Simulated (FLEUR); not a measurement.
## FeCo (Wairauite): which magnetic order is lowest

Does FeCo (Wairauite) prefer parallel or opposed moments?

Calculated with FLEUR MaX-R8.1; PBE; all-electron FLAPW, Dirac cores, scalar-relativistic bands.

Most raw output is cut from this account.

## Step 1: Set-up

The structure is cubic, space group Pm-3m (No. 221). Conventional cell: a = 2.857 Å, b = 2.857 Å, c = 2.857 Å, α = 90.00°, β = 90.00°, γ = 90.00°. Fe has 8 Co at 2.47 Å nearest. Nearest to Co lie 8 Fe at 2.47 Å. Farther neighbours are not listed.

## Step 2: Run 1 (ferro ++)

The parallel start comes first: it shows whether parallel moments hold.

inpgen writes inp.xml from crystal.txt; cutoffs, mixing, functional, smearing and local orbitals are then set in the file. The k list default-1 (kpts.xml, not shown) is a Γ-centred 10×10×10 mesh; where the ranks do not divide the number of points, some are split in two of half the weight.

inp.xml

```
<?xml version="1.0" encoding="UTF-8" standalone="no"?>
<fleurInput fleurInputVersion="0.39">
   <comment>
      FeCo
   </comment>
   <calculationSetup>
      <cutoffs Kmax="3.6" Gmax="10.8" GmaxXC="10.8" numbands="0"/>
      <scfLoop itmax="90" minDistance="0.00002" maxIterBroyd="15" imix="Anderson" alpha="0.05" precondParam="0.0" spinf="2.0" sdNocoIR="T"/>
      <coreElectrons ctail="T" frcor="F" kcrel="0" coretail_lmax="0"/>
      <xcFunctional name="pbe" relativisticCorrections="F"/>
      <magnetism jspins="2"/>
      <soc l_soc="F" theta="0.0" phi="0.0" spav="F"/>
      <expertModes spex="0" secvar="F"/>
      <geometryOptimization l_f="F" forcealpha="1.0" forcemix="BFGS" epsdisp="0.00001" epsforce="0.00001"/>
      <ldaU l_linMix="F" mixParam="0.05" spinf="1.0"/>
   </calculationSetup>
   <cell>
      <bzIntegration valenceElectrons="33.0" mode="hist" fermiSmearingEnergy="0.00110248">
         <kPointListSelection listName="default-1"/>
         <xi:include xmlns:xi="http://www.w3.org/2001/XInclude" href="kpts.xml"> </xi:include>
      </bzIntegration>
      <xi:include xmlns:xi="http://www.w3.org/2001/XInclude" href="sym.xml"> </xi:include>
      <bulkLattice scale="1.0">
         <bravaisMatrix>
            <row-1>    5.3989475379821998     0.0000000000000000     0.0000000000000000</row-1>
            <row-2>    0.0000000000000000     5.3989475379821998     0.0000000000000000</row-2>
            <row-3>    0.0000000000000000     0.0000000000000000     5.3989475379821998</row-3>
         </bravaisMatrix>
      </bulkLattice>
   </cell>
   <atomSpecies>
      <species name="Iron (Fe) 2.801" element="Fe" atomicNumber="26">
         <mtSphere radius="2.28" gridPoints="753" logIncrement="0.016"/>
         <atomicCutoffs lmax="8" lnonsphr="6"/>
         <electronConfig flipSpins="F">
            <coreConfig>(1s1/2) (2s1/2) (2p1/2) (2p3/2)</coreConfig>
            <valenceConfig>(3s1/2) (3p1/2) (3p3/2) (4s1/2) (3d3/2) (3d5/2)</valenceConfig>
            <stateOccupation state="(3d3/2)" spinUp="1.4005" spinDown="0.9995"/>
            <stateOccupation state="(3d5/2)" spinUp="3.0" spinDown="0.6"/>
         </electronConfig>
         <energyParameters s="4" p="4" d="3" f="4"/>
         <lo type="SCLO" l="0" n="3" eDeriv="0"/>
         <lo type="SCLO" l="1" n="3" eDeriv="0"/>
      </species>
      <species name="Cobalt (Co2.000" element="Co" atomicNumber="27">
         <mtSphere radius="2.28" gridPoints="753" logIncrement="0.016"/>
         <atomicCutoffs lmax="8" lnonsphr="6"/>
         <electronConfig flipSpins="F">
            <coreConfig>(1s1/2) (2s1/2) (2p1/2) (2p3/2)</coreConfig>
            <valenceConfig>(3s1/2) (3p1/2) (3p3/2) (4s1/2) (3d3/2) (3d5/2)</valenceConfig>
            <stateOccupation state="(3d3/2)" spinUp="1.5" spinDown="1.3"/>
            <stateOccupation state="(3d5/2)" spinUp="3.0" spinDown="1.2"/>
         </electronConfig>
         <energyParameters s="4" p="4" d="3" f="4"/>
         <lo type="SCLO" l="0" n="3" eDeriv="0"/>
         <lo type="SCLO" l="1" n="3" eDeriv="0"/>
      </species>
   </atomSpecies>
   <atomGroups>
      <atomGroup species="Iron (Fe) 2.801">
         <relPos label="                   1">1.000/2.000 1.000/2.000 1.000/2.000</relPos>
         <force calculate="T" relaxXYZ="TTT"/>
      </atomGroup>
      <atomGroup species="Cobalt (Co2.000">
         <relPos label="                   2">.0000000000 .0000000000 .0000000000</relPos>
         <force calculate="T" relaxXYZ="TTT"/>
      </atomGroup>
   </atomGroups>
   <output dos="F" band="F" slice="F">
      <bandDOS minEnergy="-.5*Htr" maxEnergy="0.5*Htr" sigma="0.015" storeEVData="T"/>
      <plotting iplot="0" polar="F">
         <plot TwoD="T" vec1="  1.0  0.0  0.0" vec2="  0.0  1.0  0.0" vec3="  0.0  0.0  1.0" zero="  0.0  0.0  0.0" file="plot"/>
      </plotting>
      <moessbauerParams electricFieldGradient="F" isomerShift="F" coreHyperfine="F" valenceHyperfine="F"/>
   </output>
</fleurInput>
```

crystal.txt

```
FeCo
&input film=F cartesian=F /
2.85700000000  0.00000000000  0.00000000000
0.00000000000  2.85700000000  0.00000000000
0.00000000000  0.00000000000  2.85700000000
1.8897261246
1.0 1.0 1.0

2
26 0.50000000000  0.50000000000  0.50000000000 : 2.801
27 0.00000000000  0.00000000000  0.00000000000 : 2.000

&kpt div1=10 div2=10 div3=10 gamma=T /
```

Run with:

```
$ OMP_NUM_THREADS=1 inpgen -f crystal.txt > inpgen.log  # inp.xml is then edited as shown
$ OMP_NUM_THREADS=1 mpirun -n 4 fleur_MPI > fleur.log
```

The job ended after 8.2 s (4 MPI ranks of AMD EPYC 9R45, shared host; peak memory 0.21 GiB).

Numbers from this step:

```
free energy                                                       : -72553.2728 eV
program's band gap on this mesh (in a metal only a level spacing) : 8.35e-4 eV
magnetization                                                     : 4.557 μB
final state                                                       : ferromagnetic
largest moment                                                    : 2.853 μB
```

After 22 cycles the largest moment stands at 2.85 μB.

## Step 3: Run 2 (antiferro q=(0,1/2,1/2) +-+-)

Reversing part of the moments tests the sign of the couplings between them.

The cell is doubled to 4 atoms to hold this order. The mesh is halved along the doubled vector, so that both cells sample the same points. The k list default-1 (kpts.xml, not shown) is a Γ-centred 10×5×10 mesh.

inp.xml, as its differences from that of step 2:

```diff
@@ -17,3 +17,3 @@
    <cell>
-      <bzIntegration valenceElectrons="33.0" mode="hist" fermiSmearingEnergy="0.00110248">
+      <bzIntegration valenceElectrons="66.0" mode="hist" fermiSmearingEnergy="0.00110248">
          <kPointListSelection listName="default-1"/>
@@ -25,4 +25,4 @@
             <row-1>    5.3989475379821998     0.0000000000000000     0.0000000000000000</row-1>
-            <row-2>    0.0000000000000000     5.3989475379821998     0.0000000000000000</row-2>
-            <row-3>    0.0000000000000000     0.0000000000000000     5.3989475379821998</row-3>
+            <row-2>    0.0000000000000000    10.7978950759643997     0.0000000000000000</row-2>
+            <row-3>    0.0000000000000000     5.3989475379821998     5.3989475379821998</row-3>
          </bravaisMatrix>
@@ -39,2 +39,15 @@
             <stateOccupation state="(3d5/2)" spinUp="3.0" spinDown="0.6"/>
+         </electronConfig>
+         <energyParameters s="4" p="4" d="3" f="4"/>
+         <lo type="SCLO" l="0" n="3" eDeriv="0"/>
+         <lo type="SCLO" l="1" n="3" eDeriv="0"/>
+      </species>
+      <species name="Iron (Fe) -2.801" element="Fe" atomicNumber="26">
+         <mtSphere radius="2.28" gridPoints="753" logIncrement="0.016"/>
+         <atomicCutoffs lmax="8" lnonsphr="6"/>
+         <electronConfig flipSpins="F">
+            <coreConfig>(1s1/2) (2s1/2) (2p1/2) (2p3/2)</coreConfig>
+            <valenceConfig>(3s1/2) (3p1/2) (3p3/2) (4s1/2) (3d3/2) (3d5/2)</valenceConfig>
+            <stateOccupation state="(3d3/2)" spinUp="0.9995" spinDown="1.4005"/>
+            <stateOccupation state="(3d5/2)" spinUp="0.6" spinDown="3.0"/>
          </electronConfig>
@@ -57,2 +70,15 @@
       </species>
+      <species name="Cobalt (Co-2.000" element="Co" atomicNumber="27">
+         <mtSphere radius="2.28" gridPoints="753" logIncrement="0.016"/>
+         <atomicCutoffs lmax="8" lnonsphr="6"/>
+         <electronConfig flipSpins="F">
+            <coreConfig>(1s1/2) (2s1/2) (2p1/2) (2p3/2)</coreConfig>
+            <valenceConfig>(3s1/2) (3p1/2) (3p3/2) (4s1/2) (3d3/2) (3d5/2)</valenceConfig>
+            <stateOccupation state="(3d3/2)" spinUp="1.3" spinDown="1.5"/>
+            <stateOccupation state="(3d5/2)" spinUp="1.2" spinDown="3.0"/>
+         </electronConfig>
+         <energyParameters s="4" p="4" d="3" f="4"/>
+         <lo type="SCLO" l="0" n="3" eDeriv="0"/>
+         <lo type="SCLO" l="1" n="3" eDeriv="0"/>
+      </species>
    </atomSpecies>
@@ -60,3 +86,7 @@
       <atomGroup species="Iron (Fe) 2.801">
-         <relPos label="                   1">1.000/2.000 1.000/2.000 1.000/2.000</relPos>
+         <relPos label="                   1">1.000/2.000 .0000000000 1.000/2.000</relPos>
+         <force calculate="T" relaxXYZ="TTT"/>
+      </atomGroup>
+      <atomGroup species="Iron (Fe) -2.801">
+         <relPos label="                   2">1.000/2.000 1.000/2.000 1.000/2.000</relPos>
          <force calculate="T" relaxXYZ="TTT"/>
@@ -64,3 +94,7 @@
       <atomGroup species="Cobalt (Co2.000">
-         <relPos label="                   2">.0000000000 .0000000000 .0000000000</relPos>
+         <relPos label="                   3">.0000000000 .0000000000 .0000000000</relPos>
+         <force calculate="T" relaxXYZ="TTT"/>
+      </atomGroup>
+      <atomGroup species="Cobalt (Co-2.000">
+         <relPos label="                   4">.0000000000 1.000/2.000 .0000000000</relPos>
          <force calculate="T" relaxXYZ="TTT"/>
```

crystal.txt

```
FeCo
&input film=F cartesian=F /
2.85700000000  0.00000000000  0.00000000000
0.00000000000  5.71400000000  0.00000000000
0.00000000000  2.85700000000  2.85700000000
1.8897261246
1.0 1.0 1.0

4
26 0.50000000000  0.00000000000  0.50000000000 : 2.801
26 0.50000000000  0.50000000000  0.50000000000 : -2.801
27 0.00000000000  0.00000000000  0.00000000000 : 2.000
27 0.00000000000  0.50000000000  0.00000000000 : -2.000

&kpt div1=10 div2=5 div3=10 gamma=T /
```

Wall time 1.7 min (4 MPI ranks); peak memory 0.41 GiB; 6.7 min of CPU time.

Spin moment in the muffin-tin sphere by atom:

```tsv
atom	spin moment in the muffin-tin sphere (μB)
Fe1	2.77
Fe2	-2.77
Co3	0.77
Co4	-0.77
```

This step gave:

| Property | Result |
| --- | --- |
| free energy | -145105.3747 eV |
| program's band gap on this mesh (in a metal only a level spacing) | 1.54e-8 eV |
| magnetization | 0 μB |
| final state | antiferromagnetic |

It lies 293 meV a seeded atom over the first start, and its largest moment is 2.77 μB against 2.85 μB.

## Step 4: Start 3: ferri +-

Another pattern of signs weighs the neighbour shells otherwise.

The k list default-1 (kpts.xml, not shown) is a Γ-centred 10×10×10 mesh.

inp.xml

```
<?xml version="1.0" encoding="UTF-8" standalone="no"?>
<fleurInput fleurInputVersion="0.39">
   <comment>
      FeCo
   </comment>
   <calculationSetup>
      <cutoffs Kmax="3.6" Gmax="10.8" GmaxXC="10.8" numbands="0"/>
      <scfLoop itmax="90" minDistance="0.00002" maxIterBroyd="15" imix="Anderson" alpha="0.05" precondParam="0.0" spinf="2.0" sdNocoIR="T"/>
      <coreElectrons ctail="T" frcor="F" kcrel="0" coretail_lmax="0"/>
      <xcFunctional name="pbe" relativisticCorrections="F"/>
      <magnetism jspins="2"/>
      <soc l_soc="F" theta="0.0" phi="0.0" spav="F"/>
      <expertModes spex="0" secvar="F"/>
      <geometryOptimization l_f="F" forcealpha="1.0" forcemix="BFGS" epsdisp="0.00001" epsforce="0.00001"/>
      <ldaU l_linMix="F" mixParam="0.05" spinf="1.0"/>
   </calculationSetup>
   <cell>
      <bzIntegration valenceElectrons="33.0" mode="hist" fermiSmearingEnergy="0.00110248">
         <kPointListSelection listName="default-1"/>
         <xi:include xmlns:xi="http://www.w3.org/2001/XInclude" href="kpts.xml"> </xi:include>
      </bzIntegration>
      <xi:include xmlns:xi="http://www.w3.org/2001/XInclude" href="sym.xml"> </xi:include>
      <bulkLattice scale="1.0">
         <bravaisMatrix>
            <row-1>    5.3989475379821998     0.0000000000000000     0.0000000000000000</row-1>
            <row-2>    0.0000000000000000     5.3989475379821998     0.0000000000000000</row-2>
            <row-3>    0.0000000000000000     0.0000000000000000     5.3989475379821998</row-3>
         </bravaisMatrix>
      </bulkLattice>
   </cell>
   <atomSpecies>
      <species name="Iron (Fe) 2.801" element="Fe" atomicNumber="26">
         <mtSphere radius="2.28" gridPoints="753" logIncrement="0.016"/>
         <atomicCutoffs lmax="8" lnonsphr="6"/>
         <electronConfig flipSpins="F">
            <coreConfig>(1s1/2) (2s1/2) (2p1/2) (2p3/2)</coreConfig>
            <valenceConfig>(3s1/2) (3p1/2) (3p3/2) (4s1/2) (3d3/2) (3d5/2)</valenceConfig>
            <stateOccupation state="(3d3/2)" spinUp="1.4005" spinDown="0.9995"/>
            <stateOccupation state="(3d5/2)" spinUp="3.0" spinDown="0.6"/>
         </electronConfig>
         <energyParameters s="4" p="4" d="3" f="4"/>
         <lo type="SCLO" l="0" n="3" eDeriv="0"/>
         <lo type="SCLO" l="1" n="3" eDeriv="0"/>
      </species>
      <species name="Cobalt (Co-2.000" element="Co" atomicNumber="27">
         <mtSphere radius="2.28" gridPoints="753" logIncrement="0.016"/>
         <atomicCutoffs lmax="8" lnonsphr="6"/>
         <electronConfig flipSpins="F">
            <coreConfig>(1s1/2) (2s1/2) (2p1/2) (2p3/2)</coreConfig>
            <valenceConfig>(3s1/2) (3p1/2) (3p3/2) (4s1/2) (3d3/2) (3d5/2)</valenceConfig>
            <stateOccupation state="(3d3/2)" spinUp="1.3" spinDown="1.5"/>
            <stateOccupation state="(3d5/2)" spinUp="1.2" spinDown="3.0"/>
         </electronConfig>
         <energyParameters s="4" p="4" d="3" f="4"/>
         <lo type="SCLO" l="0" n="3" eDeriv="0"/>
         <lo type="SCLO" l="1" n="3" eDeriv="0"/>
      </species>
   </atomSpecies>
   <atomGroups>
      <atomGroup species="Iron (Fe) 2.801">
         <relPos label="                   1">1.000/2.000 1.000/2.000 1.000/2.000</relPos>
         <force calculate="T" relaxXYZ="TTT"/>
      </atomGroup>
      <atomGroup species="Cobalt (Co-2.000">
         <relPos label="                   2">.0000000000 .0000000000 .0000000000</relPos>
         <force calculate="T" relaxXYZ="TTT"/>
      </atomGroup>
   </atomGroups>
   <output dos="F" band="F" slice="F">
      <bandDOS minEnergy="-.5*Htr" maxEnergy="0.5*Htr" sigma="0.015" storeEVData="T"/>
      <plotting iplot="0" polar="F">
         <plot TwoD="T" vec1="  1.0  0.0  0.0" vec2="  0.0  1.0  0.0" vec3="  0.0  0.0  1.0" zero="  0.0  0.0  0.0" file="plot"/>
      </plotting>
      <moessbauerParams electricFieldGradient="F" isomerShift="F" coreHyperfine="F" valenceHyperfine="F"/>
   </output>
</fleurInput>
```

crystal.txt

```
FeCo
&input film=F cartesian=F /
2.85700000000  0.00000000000  0.00000000000
0.00000000000  2.85700000000  0.00000000000
0.00000000000  0.00000000000  2.85700000000
1.8897261246
1.0 1.0 1.0

2
26 0.50000000000  0.50000000000  0.50000000000 : 2.801
27 0.00000000000  0.00000000000  0.00000000000 : -2.000

&kpt div1=10 div2=10 div3=10 gamma=T /
```

Wall time 12 s (4 MPI ranks); peak memory 0.23 GiB.

Spin moment in the muffin-tin sphere by atom:

```tsv
atom	spin moment in the muffin-tin sphere (μB)
Fe1	2.85
Co2	1.82
```

Numbers from this step:

| Property | Result |
| --- | --- |
| free energy | -72553.2728 eV |
| program's band gap on this mesh (in a metal only a level spacing) | 8.35e-4 eV |
| magnetization | 4.557 μB |
| final state | ferromagnetic |

The typed pattern was not kept: a seeded moment turned or collapsed.

It lies level with the first start, and its largest moment is 2.85 μB against 2.85 μB.

## Step 5: Run 4 (antiferro q=(0,0,1/2) +-+-)

The cell is doubled to 4 atoms to hold this order. The mesh is halved along the doubled vector, so that both cells sample the same points. The k list default-1 (kpts.xml, not shown) is a Γ-centred 10×10×5 mesh.

inp.xml, as its differences from that of step 4:

```diff
@@ -17,3 +17,3 @@
    <cell>
-      <bzIntegration valenceElectrons="33.0" mode="hist" fermiSmearingEnergy="0.00110248">
+      <bzIntegration valenceElectrons="66.0" mode="hist" fermiSmearingEnergy="0.00110248">
          <kPointListSelection listName="default-1"/>
@@ -26,3 +26,3 @@
             <row-2>    0.0000000000000000     5.3989475379821998     0.0000000000000000</row-2>
-            <row-3>    0.0000000000000000     0.0000000000000000     5.3989475379821998</row-3>
+            <row-3>    0.0000000000000000     0.0000000000000000    10.7978950759643997</row-3>
          </bravaisMatrix>
@@ -39,2 +39,28 @@
             <stateOccupation state="(3d5/2)" spinUp="3.0" spinDown="0.6"/>
+         </electronConfig>
+         <energyParameters s="4" p="4" d="3" f="4"/>
+         <lo type="SCLO" l="0" n="3" eDeriv="0"/>
+         <lo type="SCLO" l="1" n="3" eDeriv="0"/>
+      </species>
+      <species name="Iron (Fe) -2.801" element="Fe" atomicNumber="26">
+         <mtSphere radius="2.28" gridPoints="753" logIncrement="0.016"/>
+         <atomicCutoffs lmax="8" lnonsphr="6"/>
+         <electronConfig flipSpins="F">
+            <coreConfig>(1s1/2) (2s1/2) (2p1/2) (2p3/2)</coreConfig>
+            <valenceConfig>(3s1/2) (3p1/2) (3p3/2) (4s1/2) (3d3/2) (3d5/2)</valenceConfig>
+            <stateOccupation state="(3d3/2)" spinUp="0.9995" spinDown="1.4005"/>
+            <stateOccupation state="(3d5/2)" spinUp="0.6" spinDown="3.0"/>
+         </electronConfig>
+         <energyParameters s="4" p="4" d="3" f="4"/>
+         <lo type="SCLO" l="0" n="3" eDeriv="0"/>
+         <lo type="SCLO" l="1" n="3" eDeriv="0"/>
+      </species>
+      <species name="Cobalt (Co2.000" element="Co" atomicNumber="27">
+         <mtSphere radius="2.28" gridPoints="753" logIncrement="0.016"/>
+         <atomicCutoffs lmax="8" lnonsphr="6"/>
+         <electronConfig flipSpins="F">
+            <coreConfig>(1s1/2) (2s1/2) (2p1/2) (2p3/2)</coreConfig>
+            <valenceConfig>(3s1/2) (3p1/2) (3p3/2) (4s1/2) (3d3/2) (3d5/2)</valenceConfig>
+            <stateOccupation state="(3d3/2)" spinUp="1.5" spinDown="1.3"/>
+            <stateOccupation state="(3d5/2)" spinUp="3.0" spinDown="1.2"/>
          </electronConfig>
@@ -60,3 +86,11 @@
       <atomGroup species="Iron (Fe) 2.801">
-         <relPos label="                   1">1.000/2.000 1.000/2.000 1.000/2.000</relPos>
+         <relPos label="                   1">1.000/2.000 1.000/2.000 1.000/4.000</relPos>
+         <force calculate="T" relaxXYZ="TTT"/>
+      </atomGroup>
+      <atomGroup species="Iron (Fe) -2.801">
+         <relPos label="                   2">1.000/2.000 1.000/2.000 -1.000/4.000</relPos>
+         <force calculate="T" relaxXYZ="TTT"/>
+      </atomGroup>
+      <atomGroup species="Cobalt (Co2.000">
+         <relPos label="                   3">.0000000000 .0000000000 .0000000000</relPos>
          <force calculate="T" relaxXYZ="TTT"/>
@@ -64,3 +98,3 @@
       <atomGroup species="Cobalt (Co-2.000">
-         <relPos label="                   2">.0000000000 .0000000000 .0000000000</relPos>
+         <relPos label="                   4">.0000000000 .0000000000 1.000/2.000</relPos>
          <force calculate="T" relaxXYZ="TTT"/>
```

crystal.txt

```
FeCo
&input film=F cartesian=F /
2.85700000000  0.00000000000  0.00000000000
0.00000000000  2.85700000000  0.00000000000
0.00000000000  0.00000000000  5.71400000000
1.8897261246
1.0 1.0 1.0

4
26 0.50000000000  0.50000000000  0.25000000000 : 2.801
26 0.50000000000  0.50000000000  0.75000000000 : -2.801
27 0.00000000000  0.00000000000  0.00000000000 : 2.000
27 0.00000000000  0.00000000000  0.50000000000 : -2.000

&kpt div1=10 div2=10 div3=5 gamma=T /
```

Elapsed: 49 s, on 4 MPI ranks; peak memory 0.35 GiB; 3.2 min of CPU time.

Numbers from this step:

| Property | Result |
| --- | --- |
| free energy | -145105.5853 eV |
| program's band gap on this mesh (in a metal only a level spacing) | 2.40e-8 eV |
| magnetization | 0 μB |
| final state | antiferromagnetic |
| largest moment | 2.864 μB |

It lies 240 meV a seeded atom over the first start, and its largest moment is 2.86 μB against 2.85 μB.

(Continued in part 2 of 2.)

[Logs and program files are shortened in this print: banners, set-up blocks, solver, clock and traceback lines can be left out without a mark of their own.]

[Logs are printed without paths, hosts, clocks, repeated set-up lines and the standing remarks that a program may print on its own settings, such as how far it seeks lower states.]

[Hosts, paths, dates, database ids (printed as entryN), source tags and the programs' standing remarks are cut or masked in the printed files.]

[Where a cell is said to come from a database of computed structures, the database is the Materials Project.]
